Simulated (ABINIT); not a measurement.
An input for ABINIT 10.8.3 (CaF2 (Fluorite)):

```
acell 3*1.0 Angstrom
rprim 
  0.000000000000 2.731000000000 2.731000000000
  2.731000000000 0.000000000000 2.731000000000
  2.731000000000 2.731000000000 -0.000000000000
ntypat 2
znucl 20 9
natom 3
typat 1 2 2
xred 
  0.000000000000 0.000000000000 0.000000000000
  0.250000000000 0.250000000000 0.250000000000
  0.750000000000 0.750000000000 0.750000000000
pp_dirpath "pseudos"
pseudos "Ca.upf, F.upf"
ecut 36
ngkpt 4 4 4
nshiftk 1
shiftk 0 0 0
kptopt 1
chksymbreak 0
istwfk *1
occopt 1
irdwfk 1
optdriver 4
nband 28
gwcalctyp 28
ecutsigx 36
symsigma 0
nkptgw 8
kptgw 
  0.0000000000 0.0000000000 0.0000000000
  0.2500000000 0.0000000000 0.0000000000
  0.5000000000 0.0000000000 0.0000000000
  0.2500000000 0.2500000000 0.0000000000
  0.5000000000 0.2500000000 0.0000000000
  -0.2500000000 0.2500000000 0.0000000000
  0.5000000000 0.5000000000 0.0000000000
  -0.2500000000 0.5000000000 0.2500000000
bdgw 
  7 18
  7 18
  7 18
  7 18
  7 18
  7 18
  7 18
  7 18
ecuteps 3.2
irdscr 1
ppmodel 1
irdqps 1
indata_prefix "in"
outdata_prefix "out"
tmpdata_prefix "tmp"
```

```sh
OMP_NUM_THREADS=1 mpirun -n 4 abinit run.abi > log
```

Estimate wall time and host memory on 4 MPI ranks of Arm Neoverse V2, shared host.

It took 24 s; on shared hardware allow 12 s to 47 s. Peak host memory was 0.9 GiB.

[Paths, hosts, dates, memory and timing lines, banners, echoed tables and standing remarks are left out of the program output.]

[Logs are printed without paths, hosts, clocks, repeated set-up lines and the standing remarks that a program may print on its own settings, such as how far it seeks lower states.]

[Runs of the session that timed out or met a known fault of the program may be left out.]

[Hosts, paths, dates, database ids (printed as entryN), source tags and the programs' standing remarks are cut or masked in the printed files.]

[G0W0 gaps are taken among the corrected bands and points alone; a level outside them can change the order at an edge.]

[Where the unnamed code stands beside ABINIT at settings called matched, ABINIT's density can come from a denser mesh and the files from another edition; pairs whose starting gaps differed by over 0.03 eV were left out, so agreement reads better than it is.]
